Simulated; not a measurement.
## Where V_S puts its levels in the gap of GaS (P6_3/mmc)

Wanted: the transition levels of a vacancy in GaS (P6_3/mmc), from a cell of 128 host atoms with 1 S taken out.

Method: place-levels on PBE0 form with 0.163 exact exchange runs: charge-transition levels and formation energies with image-charge correction and potential alignment at the atomic sites.

**What experiment says.**

For GaS, 2H beta layered hexagonal (layered crystal grown by chemical vapour transport with I2, 300 K), “Photoelectric Properties of GaS1−xSex (0 ≤ x ≤ 1) Layered Crystals” (2024, pmc:11054839) gives, by optical absorption, Tauc plot: band gap (indirect gap from Tauc plot) 2.58 eV [Tauc extrapolation of room-temperature absorption; excitonic effects not separated].

In doubt: a hybrid run on one k-point (in some of the runs), which bears on gaps, levels and energies; the hybrid run may have settled on a false gap or state (in some of the runs), so the values of those runs are not to be relied on.

## Step 1: Starting point

The cell holds 127 atoms: 64 Ga and 63 S. Cell: a = 14.274 Å, b = 14.274 Å, c = 16.023 Å, α = 90.0°, β = 90.0°, γ = 120.0°. It derives from GaS (space group P6_3/mmc). Nearest the centre at fractional (0.417, 0.583, 0.394): Ga41 at 2.33 Å, Ga80 at 2.33 Å, Ga49 at 2.33 Å, S85 at 3.57 Å, S46 at 3.57 Å, S93 at 3.57 Å, S14 at 3.57 Å, S22 at 3.57 Å.

Screening for the image-charge correction: ε∞ = (6.90, 6.90, 4.82), ε0 = (9.89, 9.89, 5.18), computed on the host (DFPT, PBEsol).

The cell's shortest repeat is 14.3 Å.

## Step 2: What was run first

A transition level is the Fermi level at which two charge states cost the same, so each charge needs its own total energy, at its own relaxed structure.

Each atom starts 0.08 Å or so off its site in a random direction: a symmetric start keeps its symmetry, and would miss off-centre moves and Jahn–Teller distortions. Forces are taken at one point at (¼, ¼, ¼). The cell holds 1 electron more than the neutral one, with a uniform background that keeps it neutral on the whole. The electron count is odd, so at least one spin is unpaired; this run locks the moment at 1 μB.

One state's input; the others differ in charge, spin, start and seed, and in occupations where the table says so.

The input, qm1_M1.relax/input.yaml:

```yaml
crystal:
  lattice:
    - [3.56862319, 0.0, 0.0]
    - [-1.78431159, 3.09051834, 0.0]
    - [0.0, 0.0, 16.02250761]
  atoms:
    - { symbol: Ga, position: [0.333333, 0.666667, 0.32604] }
    - { symbol: Ga, position: [0.666667, 0.333333, 0.82604] }
    - { symbol: Ga, position: [0.666667, 0.333333, 0.67396] }
    - { symbol: Ga, position: [0.333333, 0.666667, 0.17396] }
    - { symbol: S, position: [0.333333, 0.666667, 0.89385] }
    - { symbol: S, position: [0.666667, 0.333333, 0.39385] }
    - { symbol: S, position: [0.666667, 0.333333, 0.10615] }
    - { symbol: S, position: [0.333333, 0.666667, 0.60615] }
  supercell: [4, 4, 1]
  defects: [{ vacancy: 53 }]
total_charge: -1
basis:
  ecutwfc: 420
  xc_grid: 2
hamiltonian:
  xc: pbesol
kpoints:
  mp_grid: { grid: [1, 1, 1], shift: [0.25, 0.25, 0.25] }
magnetization:
  spin_polarized: true
  initial_magnetization: 1
  spin_locking: { lock_magnetization: hard }
scf:
  occupations: { method: fixed }
  max_iter: 100
output:
  forces: true
  charged_corrections:
    epsilon: [6.9, 6.9, 4.82]
    static_epsilon: [9.89, 9.89, 5.18]
    defect_position: [0.416667, 0.583333, 0.393149]
relax:
  f_tol: 0.02
  max_steps: 60
  random_displacement: { amplitude: 0.08, seed: 7209 }
checkpoint:
  write: "../qm1_M1.relax.run"
  compress: false
  write_wavefunctions: true
  write_every: 100000
```

Launch:

```console
> dft run input.yaml --threads 32 --pin off --max-ram 131891MiB --backend cuda --events-out ev --progress --plain --runs-dir out
```

Exact exchange opens the gap and lessens the self-interaction that spreads bound carriers; this run is a single point that starts from the saved hybrid relaxation.

The run of this state that the levels use, under PBE0 form with 0.163 exact exchange:

The input, qm1_M1.hyb/input.yaml:

```yaml
crystal:
  checkpoint: "../qm1_M1.hrelax.run"
  host: checkpoint
total_charge: -1
basis:
  ecutwfc: 420
  xc_grid: 2
hamiltonian:
  xc: { preset: pbe0, exx: 0.163 }
kpoints:
  mp_grid: { grid: [1, 1, 1] }
magnetization:
  spin_polarized: true
  initial_magnetization: 1
  spin_locking: { lock_magnetization: hard }
scf:
  occupations: { method: fixed }
  max_iter: 100
output:
  forces: true
  charged_corrections:
    epsilon: [6.9, 6.9, 4.82]
    static_epsilon: [9.89, 9.89, 5.18]
    defect_position: [0.416667, 0.583333, 0.393149]
  eigenvalues: true
  eigenstates: { localisation: true }
  efg: {}
checkpoint:
  read: "../qm1_M1.hrelax.run"
  write: "../qm1_M1.hyb.run"
  compress: false
  write_wavefunctions: false
  write_every: 100000
```

Relaxations under PBEsol at one point at (¼, ¼, ¼); times on 1 × NVIDIA GB200 with 32 threads of Arm Neoverse V2, shared host:

```
charge  moment (μB)  occupations    outcome  steps  largest displacement against the far atoms (Å)   time
    −1            1        fixed  converged     10                                            0.62   19 s
     0            0        fixed  converged      5                                            0.33  7.8 s
    +1            1        fixed  converged      5                                            0.24   12 s
    +2            0        fixed  converged     12                                            0.45   17 s
```

Relaxations under PBE0 form with 0.163 exact exchange at one point at (¼, ¼, ¼); times on 1 × NVIDIA GB200 with 32 threads of Arm Neoverse V2, shared host:

```
charge  moment (μB)  occupations    outcome  steps  largest displacement against the far atoms (Å)     time
    −1            1        fixed  converged      3                                            0.62  1.8 min
     0            0        fixed  converged      3                                            0.32     58 s
    +1            1        fixed  converged      6                                            0.15  4.4 min
    +2            0        fixed  converged      3                                            0.43     68 s
```

Single points under PBE0 form with 0.163 exact exchange at the zone centre alone; times on 1 × NVIDIA GB200 with 32 threads of Arm Neoverse V2, shared host:

```
charge  moment (μB)  occupations    outcome  time
    −1            1        fixed  converged  39 s
     0            0        fixed  converged  16 s
    +1            1        fixed  converged  39 s
    +2            0        fixed  converged  17 s
```

Distances (Å) from the ideal centre to the nearest atoms after relaxation with PBE0 form with 0.163 exact exchange:

```
charge  moment (μB)       1.       2.       3.      4.      5.      6.
    −1            1  Ga 1.78  Ga 2.11  Ga 2.12  S 3.40  S 3.40  S 3.42
     0            0  Ga 2.07  Ga 2.09  Ga 2.09  S 3.43  S 3.44  S 3.45
    +1            1  Ga 2.35  Ga 2.35  Ga 2.35  S 3.48  S 3.48  S 3.48
    +2            0  Ga 2.74  Ga 2.75  Ga 2.75  S 3.54  S 3.54  S 3.54
```

## Step 3: place-levels, PBEsol, one point at (¼, ¼, ¼)

The input, levels.relax.yaml:

```yaml
host:
  run: host.relax.run
states: [qm1_M1.relax.run, q0.relax.run, qp1_M1.relax.run, qp2.relax.run]
chemical_potentials:
  S:
    energy: -884.879081
    dataset: "<sha256 of the dataset>"
```

Launch:

```console
> dft place-levels levels.relax.yaml -- --threads 32 --pin off --max-ram 131891MiB
```

Numbers of over 12 decimals in the logs are rounded to 6 here.

Output:

```text
(+2/+1) 0.457 eV beneath the valence edge (-0.386 eV without the band-filling correction), in the valence band
(+1/0) 0.040 eV beneath the valence edge (-0.175 eV without the band-filling correction), in the valence band
(0/-1) 1.312 eV above the valence edge, 0.425 eV under the conduction edge
formation energy of charge +2: +3.382 eV with the Fermi level at the valence edge
formation energy of charge +1: +2.924 eV with the Fermi level at the valence edge
formation energy of charge 0: +2.884 eV with the Fermi level at the valence edge
formation energy of charge -1: +4.196 eV with the Fermi level at the valence edge
  edges by pbesol, gap 1.737 eV; the host is sampled to repeats of 21.46 Å
[... the lines on each state left out ...]
```

The job ended after 0.19 s (32 threads of Arm Neoverse V2, shared host).

Under PBEsol the gap is 1.74 eV, (+2/+1) -0.46 (outside the gap) (with band filling), (+1/0) -0.04 (outside the gap) (with band filling), (0/−1) 1.31 eV.

## Step 4: Levels against the band edges, PBEsol, a 2×2×2 shifted mesh

Defect states can disperse in a cell of this size, so the energy is taken again at a 2×2×2 shifted mesh, on the relaxed structure.

The input, qm1_M1.semi/input.yaml:

```yaml
crystal:
  checkpoint: "../qm1_M1.relax.run"
  host: checkpoint
total_charge: -1
basis:
  ecutwfc: 420
  xc_grid: 2
hamiltonian:
  xc: pbesol
kpoints:
  mp_grid: { grid: [2, 2, 2], shift: [0.5, 0.5, 0.5] }
magnetization:
  spin_polarized: true
  initial_magnetization: 1
  spin_locking: { lock_magnetization: hard }
scf:
  occupations: { method: fixed }
  max_iter: 100
output:
  forces: true
  charged_corrections:
    epsilon: [6.9, 6.9, 4.82]
    static_epsilon: [9.89, 9.89, 5.18]
    defect_position: [0.416667, 0.583333, 0.393149]
  eigenvalues: true
  eigenstates: { localisation: true }
  efg: {}
checkpoint:
  read: "../qm1_M1.relax.run"
  write: "../qm1_M1.semi.run"
  compress: false
  write_wavefunctions: false
  write_every: 100000
```

The job ended after 21 s (1 × NVIDIA GB200 with 32 threads; peak memory 6.8 GiB).

The input, levels.semi.yaml:

```yaml
host:
  run: host.semi.run
states: [qm1_M1.semi.run, q0.semi.run, qp1_M1.semi.run, qp2.semi.run]
geometry_from:
  qm1_M1.semi.run: qm1_M1.relax.run
  q0.semi.run: q0.relax.run
  qp1_M1.semi.run: qp1_M1.relax.run
  qp2.semi.run: qp2.relax.run
  host.semi.run: host.relax.run
chemical_potentials:
  S:
    energy: -884.879081
    dataset: "<sha256 of the dataset>"
```

Launch:

```console
> dft place-levels levels.semi.yaml -- --threads 32 --pin off --max-ram 131891MiB
```

Output:

```text
[...]
(0/-1) 1.395 eV above the valence edge, 0.339 eV under the conduction edge
formation energy of charge +2: +3.252 eV with the Fermi level at the valence edge
formation energy of charge +1: +2.809 eV with the Fermi level at the valence edge
formation energy of charge 0: +2.771 eV with the Fermi level at the valence edge
formation energy of charge -1: +4.166 eV with the Fermi level at the valence edge
  edges by pbesol, gap 1.734 eV; the host is sampled to repeats of 28.55 Å
[... the lines on each state left out ...]
```

It took 0.38 s on 32 threads.

Under PBEsol the gap is 1.73 eV, (+2/+1) -0.44 (outside the gap) (with band filling), (+1/0) -0.04 (outside the gap) (with band filling), (0/−1) 1.40 eV; the stage before (PBEsol, at other k-points) gave a gap of 1.74 eV and levels within 0.08 eV of these.

## Step 5: Placing the levels, PBE0 form with 0.163 exact exchange

A charged cell interacts with its images and the background, and its potential has another zero than the host's. place-levels removes the first by a point-charge model, screened by the static dielectric constant since the ions have relaxed around the charge, and the second by comparing potentials at atoms far from the defect.

The host is a run of the defect-free crystal in the same cutoffs, grids and k-points, so that basis and sampling errors cancel in part in the differences. The host is run in a cell of 8 atoms on a matching mesh. Its band edges are searched through the zone by a band path, so the gap is smaller than, or equal to, that on the mesh.

The input, levels.hyb.yaml:

```yaml
host:
  run: host.hyb.run
states: [qm1_M1.hyb.run, q0.hyb.run, qp1_M1.hyb.run, qp2.hyb.run]
geometry_from:
  qm1_M1.hyb.run: qm1_M1.hrelax.run
  q0.hyb.run: q0.hrelax.run
  qp1_M1.hyb.run: qp1_M1.hrelax.run
  qp2.hyb.run: qp2.hrelax.run
  host.hyb.run: host.hrelax.run
```

Launch:

```console
> dft place-levels levels.hyb.yaml -- --threads 32 --pin off --max-ram 131891MiB
```

Output:

```text
[... repeated set-up lines and file paths are left out, and long positions are rounded to six places ...]
(+2/+1) 0.045 eV beneath the valence edge, in the valence band
(+1/0) 0.192 eV above the valence edge, 2.552 eV under the conduction edge
(0/-1) 2.172 eV above the valence edge, 0.572 eV under the conduction edge
  edges by {"exchange":"pbe","correlation":"pbe","exx":{"coeff":0.163,"omega":null}}, gap 2.743 eV; the host is sampled to repeats of 14.27 Å
  the defect's cells are sampled to repeats of 14.27 Å, like sampling
  charge +2: -299085.2622 eV with its correction of +0.521 eV, at epsilon [9.89, 9.89, 5.18], aligned at sites: -0.0688 eV, mean over 64 atomic sites at or beyond 7.14 Å from the host's site at [0.4166, 0.5834, 0.3941] by the defect at [0.4167, 0.5833, [...]
[...]
charge 0: +0.000 eV for its dipole among its images, -0.000 omitted
  charge -1: -299067.0378 eV with its correction of +0.294 eV, at epsilon [9.89, 9.89, 5.18], aligned at sites: -0.1297 eV, mean over 64 atomic sites at or beyond 7.14 Å from the host's site at [0.4166, 0.5834, 0.3941] by the defect at [0.4167, 0.5833, [...]
  of the host: a hybrid's levels can ripple along a path where its exchange mesh is coarse, and an extremum then takes the crest, of which none of its warnings tells: converge the edges in the exchange mesh (kpoints.mp_grid)
  of states[3] (qp2.hyb.run): how wide its charge is, is not read beside other atoms or cores, and a band state would take no correction. [...]
  of states[2] (qp1_M1.hyb.run): its energy less the host's errs by more the larger the cell: their exchange is not summed between the same points (point_sum); [...]
  of states[1] (q0.hyb.run): its energy less the host's errs by more the larger the cell: their exchange is not summed between the same points (point_sum); [...]
  of states[0] (qm1_M1.hyb.run): its energy less the host's errs by more the larger the cell: their exchange is not summed between the same points (point_sum); [...]
```

The job ended after 0.34 s (32 threads).

Under PBE0 form with 0.163 exact exchange the gap is 2.74 eV, (+2/+1) -0.04 (outside the gap), (+1/0) 0.19, (0/−1) 2.17 eV; the stage before (PBEsol, at other k-points) gave a gap of 1.73 eV and levels within 0.78 eV of these.

Levels between the charges placed, in eV above the valence top:

```
                                     gap (eV)  (+2/+1)  (+1/0)  (0/−1)
PBE0 form with 0.163 exact exchange      2.74    -0.04    0.19    2.17
```

Corrections by state:

```
charge  moment (μB)  image terms and alignment (eV)  band filling (eV)                               ε used  over the lowest of its charge, as the program ranks them, band filling apart (eV)
    +2          0.0                           0.521                  -  principal values (5.18, 9.89, 9.89)                                                                              0.000
    +1          1.0                           0.087                  -  principal values (5.18, 9.89, 9.89)                                                                              0.000
     0          0.0                           0.000                  -                                    -                                                                              0.000
    −1          1.0                           0.294                  -  principal values (5.18, 9.89, 9.89)                                                                              0.000
```

From the program's caveats on the states, each cut to its opening words:

- charge +2, +1 (1 μB), −1 (1 μB): how wide its charge is, is not read beside other atoms or cores, and a band state would take no correction
- charge +2, +1 (1 μB), 0, −1 (1 μB): its only k-point is the zone centre, where a defect's energies can be off by tenths of an eV or more
- charge +2, +1 (1 μB), 0, −1 (1 μB): the runs asked with it sum their exact exchange in different ways (point_sum, exchange_by_convolution), which can shift its energy, forces and levels: set [...]
- charge +2: the far atoms show a dipole or second moment of the defect's charge, for which the correction takes or leaves out 0.063 eV: further moments aren't read, and [...]
- charge +1 (1 μB), 0, −1 (1 μB): its energy less the host's errs by more the larger the cell: their exchange is not summed between the same points
- charge +1 (1 μB): its displacements don't fall off away from the defect: farther atoms stand 0.012 Å off the host's places
- charge +1 (1 μB), −1 (1 μB): flagged: stability check not made
- charge 0, −1 (1 μB): its displacements don't fall off away from the defect: farther atoms stand 0.015 Å off the host's places

## Step 6: Side by side

Levels between neighbouring charges, in eV above each run's own valence top:

```
                                                        gap (eV)  (+2/+1)  (+1/0)  (0/−1)  GPU time a state at this stage (restarts are quicker than cold starts)
                       PBEsol, (¼, ¼, ¼) (relaxations)      1.74    -0.46   -0.04    1.31                                                                    14 s
                            PBEsol, 2×2×2 shifted mesh      1.73    -0.44   -0.04    1.40                                                                    15 s
PBE0 form with 0.163 exact exchange, zone centre alone      2.74    -0.04    0.19    2.17                                                                    28 s
```

## Step 7: What came out

| Property | Result |
| --- | --- |
| gap of the host | 2.74 eV (PBE0 form with 0.163 exact exchange) |
| level (plus 2/plus 1) | 0.04 eV below the valence top |
| level (plus 1/0) | 0.19 eV above the valence top |
| level (0/minus 1) | 2.17 eV above the valence top |
| lowest of the charges placed, just above the valence top (0.02 eV) | +1 |
| lowest of the charges placed, just below the conduction bottom (0.02 eV) | −1 |

In words: Of the charges placed (−1, 0, +1 and +2), the lowest changes at 0.19 eV (+1/0) and 2.17 eV (0/−1) above the valence top, in a gap of 2.74 eV. (+2/+1) lies 0.04 eV from a band edge, less than the doubt on such levels. Charges below −1 were not placed, so these runs say nothing of levels that involve them. States placed: +2 at 0 μB; +1 at 1 μB; 0 at 0 μB; −1 at 1 μB. Other spin states or structures, where not listed, weren't placed. Under PBEsol, the change of sampling (one point at (¼, ¼, ¼) against a 2×2×2 shifted mesh) moves a level by 0.08 eV, which is the scale of doubt on levels at the coarser sampling. At these k-points the host's energy lies 0.028 eV an atom over its dense-mesh value, so formation energies, which change the electron count of bands, can be off by tenths of an eV. Limits: force components of up to 0.16 eV/Å remain in a run at the final settings.

Computed beside measured:

```
                             quantity  measured           PBEsol  PBE0 form with 0.163 exact exchange
band gap (least gap of the host) (eV)      2.58  1.73 (-0.85 eV)                      2.74 (+0.16 eV)
```

Measured values from pmc:11054839 (2024).

**Verdict.** For the band gap, of the levels listed nearest comes PBE0 form with 0.163 exact exchange (+0.16 eV) and farthest PBEsol (-0.85 eV). An optical gap can lie under the band gap by the exciton's binding. Zero-point and thermal motion shift the measured gap.

[Logs are printed without paths, hosts, clocks, repeated set-up lines and the standing remarks that a program may print on its own settings, such as how far it seeks lower states.]

[Hosts, paths, dates, database ids (printed as entryN), source tags and the programs' standing remarks are cut or masked in the printed files.]

[Where a table of states has a column of steps, it counts the stored structures, which are thinned; the runs took as many ionic steps or more.]

[A defect's name tells the site on which it was built; relaxed atoms can leave that site.]

[For some hosts the program warned that the k-mesh of the response run may be too coarse for force constants and the static dielectric constant; such warnings are not shown here.]
